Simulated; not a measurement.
# Monolayer GaS, strain -4 %: surface electronic structure, part 2 of 2

How far below the vacuum do the levels of monolayer GaS, strain -4 % lie, and where along the normal do they sit?

DFT, PBEsol, plane-wave PAW, scalar-relativistic; PAW set soft_1.

So far: The starting structure; The crystal that the slab is cut from; Relaxing the atoms; Layer-resolved bands, DOS and potential.

**4. Layer-resolved bands, DOS and potential (continued)**

A(k,E), total over k along the path and E. Zero: valence-band maximum.

Values in eV⁻¹, 12 rows by 16 columns, each cell a mean:
```
1.43 0.84 0.79 1.11 1.19 1.71 0.86 1.34 0.83 0.88 1.57 1.32 0.97 1.86 1.29 1.43
1.02 1.14 1.35 1.54 1.45 0.93 0.90 0.89 1.47 1.21 0.65 0.64 0.96 0.46 0.76 1.00
0.38 0.85 0.71 0.20 0.11 0.28 0.81 0.54 0.16 0.64 1.17 1.30 1.25 1.49 1.01 0.38
0.66 0.19 0.07 0.06 0.06 0.07 0.10 0.09 0.07 0.08 0.20 0.51 0.60 0.27 0.25 0.66
0.06 0.05 0.06 0.07 0.09 0.11 0.15 0.13 0.10 0.09 0.08 0.08 0.08 0.06 0.06 0.06
0.08 0.11 0.40 0.79 0.90 1.41 2.81 2.00 1.07 0.86 0.53 0.14 0.10 0.08 0.08 0.07
0.83 0.93 0.62 0.51 1.68 2.60 1.65 2.39 2.04 1.72 1.44 1.23 0.98 0.85 0.86 0.81
1.65 1.02 1.32 2.07 1.55 0.60 0.13 0.21 1.34 0.88 1.48 2.25 2.58 2.32 1.43 1.72
0.45 1.60 2.05 1.19 0.79 0.37 0.28 0.31 0.53 1.18 0.56 0.62 0.92 1.29 1.45 0.42
1.58 1.06 0.41 0.87 0.70 0.62 0.68 0.66 0.62 0.93 0.91 0.51 0.18 0.20 0.90 1.58
0.34 0.42 0.86 0.35 0.12 0.08 0.07 0.07 0.09 0.18 0.77 0.31 0.09 0.10 0.17 0.33
1.22 1.23 0.90 0.82 0.82 0.79 0.73 0.76 0.81 0.82 0.87 1.10 0.83 0.86 1.05 1.20
```
Columns: k along the path (Å⁻¹) from 0 to 2.88; rows upwards: E (eV) from -6.36 to 5.81.

A(k,E), top over k along the path and E. Zero: valence-band maximum.

Ten even steps from '0' (0.02 eV⁻¹) to '9' (2.34 eV⁻¹), each cell a mean:
```
110000112221112101231000033111
111111111221112100012332320111
111122223201210232100011100011
011111100011112111121000001110
000100000001110000111222221000
110000000000000000001122110111
000000000000000000000000000000
000000000000000000000000000000
000000000000000000000000000000
000000000000000000000000000000
000001112247984322110000000000
000110002566467542111100000000
111000133330003313443222211111
222212422300000320013566632222
221135333000000033222111243222
001441120000000002100001112100
113322112222122221211111112321
332000110000000001200000000133
100002100000000000110000000001
000120000000000000011000000000
222111100000000000111210001222
111110000011111100001112211111
```
Columns: k along the path (Å⁻¹) from 0 to 2.88; rows upwards: E (eV) from -6.36 to 5.81.

A(k,E), middle over k along the path and E. Zero: valence-band maximum.

Ten even steps from '0' (0.01 eV⁻¹) to '9' (0.81 eV⁻¹), each cell a mean:
```
542112664463225213674111199355
998888534531012310125755545899
544666698411111474200133201235
233358620122113236332100024532
113851000001210002643433465211
786100000000000000036677755787
210000000000000000000111000012
000000000000000000000000000000
000000000000000000000000000000
000000000000000000000000000000
000024544445554444541000000000
013652101233233221135510011110
985100011110001101222477778899
432211211100000110012345533334
442124321000000011222111244444
014641110000000001100023432100
012443212222222221234553334210
332000110000000001111000000233
100001000000000000010000000001
000010000000000000011000000000
111124664210001136641100000111
233442236888888864235311111122
```
Columns: k along the path (Å⁻¹) from 0 to 2.88; rows upwards: E (eV) from -6.36 to 5.81.

Peaks of A(k,E) at the labelled points: for each region the eleven nearest the zero at most, each over 6 % of that point's highest, and the highest may be left out; weight and spread sum the levels within three half widths or 0.3 eV, so near peaks share levels. Peaks of the spectral function, the first 40 of 66 rows:

```csv
point,weight on,E (eV),A (1/eV),weight near the peak,rms spread of levels (eV)
K,total,-5.66,2.238,1,0
K,total,-4.16,2.427,2,0.207
K,total,-3.76,2.428,2,0.207
K,total,-2.12,2.329,1,0
K,total,-1.44,3.002,2,0.108
K,total,-1.28,2.966,2,0.108
K,total,2.64,2.165,1,0
K,total,4.24,2.235,1,0
K,total,5.04,2.318,1,0
K,total,5.66,2.276,1,0
K,top,-5.66,1.017,0.459,0
K,top,-4.16,1.027,0.878,0.207
K,top,-3.76,1.099,0.878,0.207
K,top,-2.12,0.893,0.385,0
K,top,-1.46,1.141,0.649,0.1
K,top,2.64,0.48,0.22,0
K,top,4.24,0.754,0.343,0
K,top,5.06,0.494,0.2,0
K,top,5.66,0.795,0.358,0
K,middle,-5.66,0.221,0.09,0
K,middle,-4.16,0.393,0.259,0.197
K,middle,-3.76,0.249,0.259,0.197
K,middle,-2.12,0.569,0.242,0
K,middle,-1.26,1.368,0.715,0.081
K,middle,2.64,1.227,0.571,0
K,middle,4.24,0.759,0.329,0
K,middle,5.04,1.344,0.605,0
K,middle,5.66,0.722,0.3,0
Γ,total,-6.24,2.136,1,0
Γ,total,-3.48,2.153,1,0
Γ,total,-0.16,9.905,5,0.04
Γ,total,3.52,2.212,1,0
Γ,total,4.62,2.259,1,0
Γ,top,-6.24,0.44,0.204,0
Γ,top,-3.48,0.884,0.411,0
Γ,top,-0.16,4.503,2.28,0.041
Γ,top,3.52,0.91,0.412,0
Γ,top,4.62,1.011,0.454,0
Γ,middle,-6.24,1.276,0.601,0
Γ,middle,-3.48,0.41,0.19,0
```

The DOS has structure finer than the step of the table below, so its rows give means over 1 eV, whole bins alone (the curve runs from -16.1 to 6.92 eV). Peaks (eV: height): total -13.8: 39.7, -3.4: 5.21; S 3p -3.4: 3.11, -2.0: 3.31, -1.6: 3.99, -0.1: 2.27; Ga 4p -3.4: 1.38, -1.1: 1.06, 5.1: 1.80, 6.0: 2.52; S 3s -14.2: 1.54, -11.3: 2.14, -5.8: 0.443, 5.0: 0.265; Ga 4s -6.4: 0.955, -5.8: 1.25, 3.8: 0.897, 4.3: 1.46.

The DOS by E, zero at the valence-band maximum; means over each step; values in states/eV/cell:

| E (eV) | total | S 3p | Ga 4p | S 3s | Ga 4s | Ga 3d |
| --- | --- | --- | --- | --- | --- | --- |
| -15 | 0.00284 | 1.4e-5 | 5.9e-5 | 3.2e-4 | 1.3e-5 | 0.00243 |
| -14 | 18.5 | 0.0664 | 0.144 | 0.489 | 0.0673 | 17.8 |
| -13 | 2.33 | 0.0214 | 0.139 | 0.366 | 0.143 | 1.66 |
| -12 | 1.66 | 0.0390 | 0.332 | 0.869 | 0.147 | 0.269 |
| -11 | 1.48 | 0.0134 | 0.264 | 0.935 | 0.0458 | 0.218 |
| -10 | 0 | 0 | 0 | 0 | 0 | 0 |
| -9 | 0 | 0 | 0 | 0 | 0 | 0 |
| -8 | 0 | 0 | 0 | 0 | 0 | 0 |
| -7 | 0.361 | 0.148 | 0.0225 | 0.00798 | 0.178 | 0.00189 |
| -6 | 2.33 | 0.838 | 0.379 | 0.216 | 0.867 | 0.0114 |
| -5 | 0.562 | 0.298 | 0.0617 | 0.0462 | 0.147 | 0.00347 |
| -4 | 0.902 | 0.514 | 0.166 | 0.0777 | 0.132 | 0.00517 |
| -3 | 2.43 | 1.49 | 0.666 | 0.0915 | 0.144 | 0.0120 |
| -2 | 3.54 | 2.77 | 0.579 | 0.0785 | 0.0752 | 0.0208 |
| -1 | 2.49 | 1.70 | 0.597 | 0.0298 | 0.128 | 0.0139 |
| 0 | 1.38 | 0.984 | 0.274 | 0.0104 | 0.0815 | 0.00606 |
| 1 | 0 | 0 | 0 | 0 | 0 | 0 |
| 2 | 0.00272 | 9.9e-4 | 0.00143 | 3.7e-5 | 1.6e-5 | 0 |
| 3 | 1.39 | 0.457 | 0.576 | 0.0792 | 0.166 | 0.00514 |
| 4 | 2.14 | 0.631 | 0.415 | 0.100 | 0.833 | 0.00248 |
| 5 | 2.16 | 0.395 | 0.980 | 0.140 | 0.231 | 0.00268 |
| 6 | 3.49 | 0.517 | 1.67 | 0.132 | 0.136 | 0.00261 |

Simulated valence spectra by photon energy, shown to 13 eV, since a deeper line would dwarf them at some energies; the 100 % can be that line's tail at the edge; this run's widths, added to any smearing of the DOS itself: Gaussian 0.1 eV, Lorentzian 0.1 eV plus 0.08 an eV of depth. Table of intensity by binding energy, zero at the valence-band maximum; values in % of the maximum within 13 eV:

| binding energy (eV) | 21.2 eV | 40.8 eV | 250 eV | 1486.7 eV | 5414.7 eV |
| --- | --- | --- | --- | --- | --- |
| -1 | 1.68 | 0.998 | 0.624 | 0.808 | 1.37 |
| 0 | 53.0 | 16.4 | 5.49 | 10.0 | 22.1 |
| 1 | 61.5 | 19.3 | 6.44 | 12.5 | 29.2 |
| 2 | 87.8 | 27.6 | 9.16 | 16.0 | 31.7 |
| 3 | 41.1 | 14.0 | 4.91 | 9.72 | 23.7 |
| 4 | 19.0 | 8.02 | 3.16 | 6.41 | 18.6 |
| 5 | 13.6 | 7.12 | 3.05 | 6.56 | 22.4 |
| 6 | 24.5 | 13.9 | 5.25 | 14.8 | 60.8 |
| 7 | 6.00 | 5.14 | 3.07 | 5.35 | 16.8 |
| 8 | 1.41 | 3.91 | 3.28 | 3.95 | 6.97 |
| 9 | 0.700 | 5.33 | 4.71 | 5.41 | 8.23 |
| 10 | 0.436 | 9.31 | 7.91 | 9.56 | 16.0 |
| 11 | - | 25.1 | 18.2 | 26.5 | 58.4 |
| 12 | - | 41.8 | 35.0 | 43.4 | 76.2 |

Maxima picked by a test of local sharpness, so broad peaks and shoulders can be missing; peaks within 0.45 eV of a curve's cut are left out. Valence peaks, by row:

```csv
photon energy (eV),binding energy (eV),height (% of the maximum within 13 eV),main shell,its share (%)
21.2,5.807,26.79,S 3p,86.53
21.2,3.357,58.11,S 3p,87.55
21.2,1.657,100,S 3p,94.1
21.2,1.107,63.13,S 3p,87.95
21.2,0.1074,63.67,S 3p,91.88
40.8,13.76,230.2,Ga 3d,97.61
40.8,5.857,14.69,S 3p,45.12
40.8,3.357,20.27,S 3p,72.47
40.8,1.657,30.98,S 3p,87.67
40.8,1.107,19.74,S 3p,81.18
40.8,0.1074,19.67,S 3p,85.86
250,13.76,238.6,Ga 3d,99.46
250,5.857,5.442,S 3p,37.52
250,3.357,6.815,S 3p,66.4
250,1.657,10.23,S 3p,81.79
250,0.1074,6.509,S 3p,79.91
1487,13.76,227.8,Ga 3d,97.19
1487,5.857,15.41,Ga 4s,41.01
1487,3.357,14.59,S 3p,45.42
1487,1.657,17.38,S 3p,70.51
1487,1.057,12.93,S 3p,55.85
1487,0.1074,11.92,S 3p,63.9
5415,13.76,183.9,Ga 3d,85.37
5415,11.56,79.76,S 3s,69.26
5415,5.857,63.08,Ga 4s,65.75
5415,3.407,39.67,Ga 4s,36.3
5415,1.957,31.9,S 3p,43.27
5415,1.657,32.12,S 3p,48.85
5415,1.057,30.44,Ga 4s,34.88
5415,0.1074,26.29,S 3p,37.1
```

The planar mean, electrostatic potential oscillates, so the rows of the table below give means over windows of 0.5 Å about each position, cut where the curve ends. Its maxima inside the range that stand out by 2 % of the span (Å: eV): 8.73: 2.36, 9.90: 2.82, 10.92: 2.36. Its minima: 7.71: -7.82, 9.17: 0.201, 10.48: 0.201, 11.94: -7.82.

From the valence-band maximum. Planar mean, electrostatic potential against z; means over each step:

```
z (Å)  planar mean, electrostatic potential (eV)
  0.0                                       6.47
  0.5                                       6.47
  1.0                                       6.47
  1.5                                       6.47
  2.0                                       6.47
  2.5                                       6.47
  3.0                                       6.47
  3.5                                       6.47
  4.0                                       6.47
  4.5                                       6.46
  5.0                                       6.45
  5.5                                       6.36
  6.0                                       5.97
  6.5                                       3.97
  7.0                                      -2.26
  7.5                                      -6.83
  8.0                                      -5.51
  8.5                                       1.15
  9.0                                       1.08
  9.5                                       1.48
 10.0                                       2.16
 10.5                                      0.663
 11.0                                       1.86
 11.5                                      -3.39
 12.0                                      -7.30
 12.5                                      -4.16
 13.0                                       2.51
 13.5                                       5.67
 14.0                                       6.30
 14.5                                       6.43
 15.0                                       6.46
 15.5                                       6.47
 16.0                                       6.47
 16.5                                       6.47
 17.0                                       6.47
 17.5                                       6.47
 18.0                                       6.47
 18.5                                       6.47
 19.0                                       6.47
 19.5                                       6.47
```

The intensity has structure finer than the step of the table below, so its rows give means over 1 eV, whole bins alone (the curve runs from -16.1 to 1.42 eV). Peaks (eV: height): S K-beta -1.8: 99.9; S K-beta, E along x -1.6: 88.7; S K-beta, E along y -1.6: 88.7; S K-beta, E along z -1.9: 130, -0.2: 88.6; S L2,3 -11.5: 99.8, -5.9: 22.9.

Shapes are the site's partial DOS without matrix elements, which overweights lines from ligand s bands. Intensity against emission energy less the core level's binding energy, zero at the valence-band maximum; means over each step; 7 of 10 lines; values in % of the unpolarised maximum:

```
emission energy less the core level's binding energy (eV)  S K-beta  S K-beta, E along x  S K-beta, E along y  S K-beta, E along z  S L2,3  Ga K-beta valence  Ga K-beta valence, E along x
                                                      -15     0.944                0.852                0.852                 1.13    15.8               14.1                          14.7
                                                      -14      1.69                 1.59                 1.59                 1.88    36.3               22.3                          23.2
                                                      -13      1.79                 1.88                 1.88                 1.61    47.1               31.5                          33.2
                                                      -12      1.82                 2.01                 2.01                 1.43    81.0               38.7                          43.4
                                                      -11      1.58                 1.75                 1.75                 1.26    72.5               33.9                          39.4
                                                      -10      1.53                 1.70                 1.70                 1.18    17.8               22.1                          24.5
                                                       -9      2.09                 2.40                 2.40                 1.47    6.55               16.5                          16.2
                                                       -8      3.86                 4.67                 4.67                 2.23    3.97               17.9                          14.8
                                                       -7      11.3                 14.5                 14.5                 4.83    5.51               27.4                          19.2
                                                       -6      24.4                 30.8                 30.8                 11.7    18.3               42.0                          26.7
                                                       -5      22.0                 27.0                 27.0                 11.9    9.60               47.3                          35.7
                                                       -4      33.1                 33.7                 33.7                 32.0    9.98               65.3                          59.3
                                                       -3      59.7                 54.8                 54.8                 69.5    10.4               90.7                          87.0
                                                       -2      91.9                 78.5                 78.5                  119    8.84               99.2                          95.8
                                                       -1      76.3                 76.5                 76.5                 76.0    4.54               92.5                          73.6
                                                        0      44.0                 31.6                 31.6                 68.9    1.90               61.1                          38.5
```

Window up to 6.9 eV. Shell moments, by row:

```
element  shell  occupied states an atom  centre of occupied part (eV)  rms width of occupied part (eV)  centre up to the window's top (eV)  rms width up to the window's top (eV)
      S     3s                    1.608                        -10.83                            3.263                              -8.746                                  6.152
      S     3p                    4.439                        -2.608                            2.172                              -1.194                                  3.519
     Ga     4s                    1.078                        -6.252                            3.534                              -2.032                                   5.91
     Ga     4p                    1.812                        -4.952                            4.429                              0.5057                                  5.995
     Ga     3d                     9.99                         -13.7                           0.7896                              -13.69                                 0.9184
```

Shapes are the site's partial DOS without matrix elements, which overweights lines from ligand s bands. Emission peaks, by row:

| line | energy (eV) | height (%) |
| --- | --- | --- |
| S K-beta | -5.757 | 26.76 |
| S K-beta | -1.757 | 100 |
| S K-beta, E along x | -5.757 | 33.55 |
| S K-beta, E along x | -1.557 | 88.71 |
| S K-beta, E along y | -5.757 | 33.55 |
| S K-beta, E along y | -1.557 | 88.71 |
| S K-beta, E along z | -5.807 | 13.26 |
| S K-beta, E along z | -1.907 | 130.1 |
| S K-beta, E along z | -0.1574 | 89.07 |
| S L2,3 | -13.96 | 38.68 |
| S L2,3 | -11.46 | 100 |
| S L2,3 | -5.857 | 22.96 |
| S L2,3 | -3.407 | 16.11 |
| S L2,3 | -1.957 | 9.737 |
| Ga K-beta valence | -11.81 | 39.73 |
| Ga K-beta valence | -1.757 | 100 |
| Ga K-beta valence, E along x | -11.66 | 45.31 |
| Ga K-beta valence, E along x | -2.107 | 97.61 |
| Ga K-beta valence, E along y | -11.66 | 45.31 |
| Ga K-beta valence, E along y | -2.107 | 97.61 |
| Ga K-beta valence, E along z | -12.36 | 30.48 |
| Ga K-beta valence, E along z | -5.707 | 77.61 |
| Ga K-beta valence, E along z | -0.8074 | 135.3 |
| Ga L3-N1 | -12.41 | 21.58 |
| Ga L3-N1 | -6.007 | 100 |
| Ga L3-N1 | -3.557 | 36.25 |
| Ga L3-N1 | -0.9074 | 25.68 |

Recipe: projected DOS times atomic cross section and asymmetry factor (linear light, 54.7° from the polarisation), occupied states only, Fermi edge at 300 K, a Lorentzian width of 0.1 eV growing by 0.08 eV per eV of binding energy, and a resolution of 0.1 eV. Each atom is damped by exp[−depth/(λ cos θ)], θ = 0° from the normal, λ from the universal curve. Curves are cut 10 eV under the photon energy, above any shell that the free atom's threshold puts out of reach, or at the lower edge of the window: 10.2 eV at 21.2 eV, 16.1 eV at 40.8 eV, 16.1 eV at 250 eV, 16.1 eV at 1486.7 eV and 16.1 eV at 5414.7 eV. Matrix elements of the solid and inelastic losses aren't modelled, nor non-dipole terms, which matter above 3 keV.

How the area divides among the shells (%):

| shell | 21.2 eV | 40.8 eV | 250 eV | 1486.7 eV | 5414.7 eV |
| --- | --- | --- | --- | --- | --- |
| S 3s | 0.0 | 7.3 | 1.9 | 8.6 | 27.5 |
| S 3p | 90.7 | 13.1 | 4.6 | 6.2 | 6.2 |
| Ga 4s | 0.1 | 1.4 | 0.5 | 3.4 | 17.4 |
| Ga 4p | 9.1 | 1.2 | 0.3 | 2.1 | 4.8 |
| Ga 3d | 0.0 | 76.9 | 92.7 | 79.6 | 44.1 |

Regions along c: top from 11.0 to 16.2 Å, middle from 8.6 to 11.0 Å. The top region's edge passes close to a layer, so the weights are only a guide.

States with weight above 0.08 nearest the zero at K of the zone, within the window kept, -6.6 to 5.8 eV (levels that the program groups as degenerate share a row):

```csv
E (eV),"weight, total","weight, top","weight, middle"
-5.65,1.00,0.46,0.09
-4.17,1.00,0.42,0.17
-3.75,1.00,0.46,0.09
-2.11,1.00,0.39,0.24
-1.47,1.00,0.45,0.12
-1.25,1.00,0.20,0.59
2.64,1.00,0.22,0.57
4.25,1.00,0.34,0.33
5.05,1.00,0.20,0.60
5.67,1.00,0.36,0.30
```

States with weight above 0.08 nearest the zero at Γ of the zone, within the window kept, -6.6 to 5.8 eV (levels that the program groups as degenerate share a row):

| E (eV) | weight, total | weight, top | weight, middle |
| --- | --- | --- | --- |
| -6.24 | 1.00 | 0.20 | 0.60 |
| -3.47 | 1.00 | 0.41 | 0.19 |
| -0.21 | 2.00 | 0.95 | 0.11 |
| -0.18 | 1.00 | 0.36 | 0.28 |
| -0.12 | 2.00 | 0.97 | 0.08 |
| 3.52 | 1.00 | 0.41 | 0.18 |
| 4.62 | 1.00 | 0.45 | 0.10 |

States with weight above 0.08 nearest the zero at M of the zone, within the window kept, -6.6 to 5.8 eV (levels that the program groups as degenerate share a row):

| E (eV) | weight, total | weight, top | weight, middle |
| --- | --- | --- | --- |
| -6.02 | 1.00 | 0.46 | 0.09 |
| -3.06 | 1.00 | 0.30 | 0.40 |
| -1.79 | 1.00 | 0.44 | 0.14 |
| -1.71 | 1.00 | 0.45 | 0.10 |
| -1.49 | 1.00 | 0.47 | 0.06 |
| -1.19 | 1.00 | 0.26 | 0.48 |
| 2.76 | 1.00 | 0.29 | 0.42 |
| 3.19 | 1.00 | 0.40 | 0.22 |
| 4.68 | 1.00 | 0.39 | 0.24 |
| 4.98 | 1.00 | 0.38 | 0.24 |

The largest force component on a free atom is 0.055 eV/Å, a little over the usual target of 0.03 eV/Å.

**5. Outcome**

- ionisation potential: 6.47 eV
- electron affinity (Kohn–Sham): 3.83 eV

In words: The valence top of monolayer GaS, strain -4 % lies 6.47 eV below the vacuum and the lowest empty level 3.83 eV. The gap on the path is indirect, from a point between K and Γ to K. The scalar-relativistic gap is 1.18 eV wider than in the crystal as given, the usual direction, since the bands that disperse along the stacking narrow in few sheets; relaxation of the sheet may add to it. At 21.2 eV the valence spectrum has its highest listed peaks within 9.75 eV at 0.1 eV (S 3p), 1.1 eV (S 3p), 1.7 eV (S 3p), 3.4 eV (S 3p) and 5.8 eV (S 3p). The shell named is the one with most of the intensity, cross sections included, not always the one with most states there. In the main run, from 1486.7 eV towards hard X-rays the S 3s share grows by 19 points, as its cross section falls more slowly with photon energy than those of the shells it gains on. The strain counts from the parent's lattice, not from this functional's own. Semilocal functionals put filled localised shells such as Ga 3d too near the top of the filled states. The affinity uses the Kohn–Sham gap, which is too small, so the true affinity is lower and the true ionisation potential usually higher.

Wall times of the underlying runs (GaS, cutoff 420 eV), all on 4 threads of Intel Xeon at 2.50GHz (Skylake/Cascade Lake), shared host:

| run | level | atoms | k-mesh | dense mesh | wall time |
| --- | --- | --- | --- | --- | --- |
| SCF and DOS | PBEsol | 8 | 12×12×2 | 12×12×4 | 21 s |
| relaxation of atoms | PBEsol+D3(BJ) | 4 | 6×6×1 | – | 7.3 s |
| SCF, states at listed k-points and DOS | PBEsol | 4 | 12×12×1 | – | 15 s |

[Logs are printed without paths, hosts, clocks, repeated set-up lines and the standing remarks that a program may print on its own settings, such as how far it seeks lower states.]

[Hosts, paths, dates, database ids (printed as entryN), source tags and the programs' standing remarks are cut or masked in the printed files.]

[Maps of the electrostatic potential energy from the program leave out the sawtooth potential of an applied field or a dipole correction, so their vacuum need not be flat; work functions include it.]
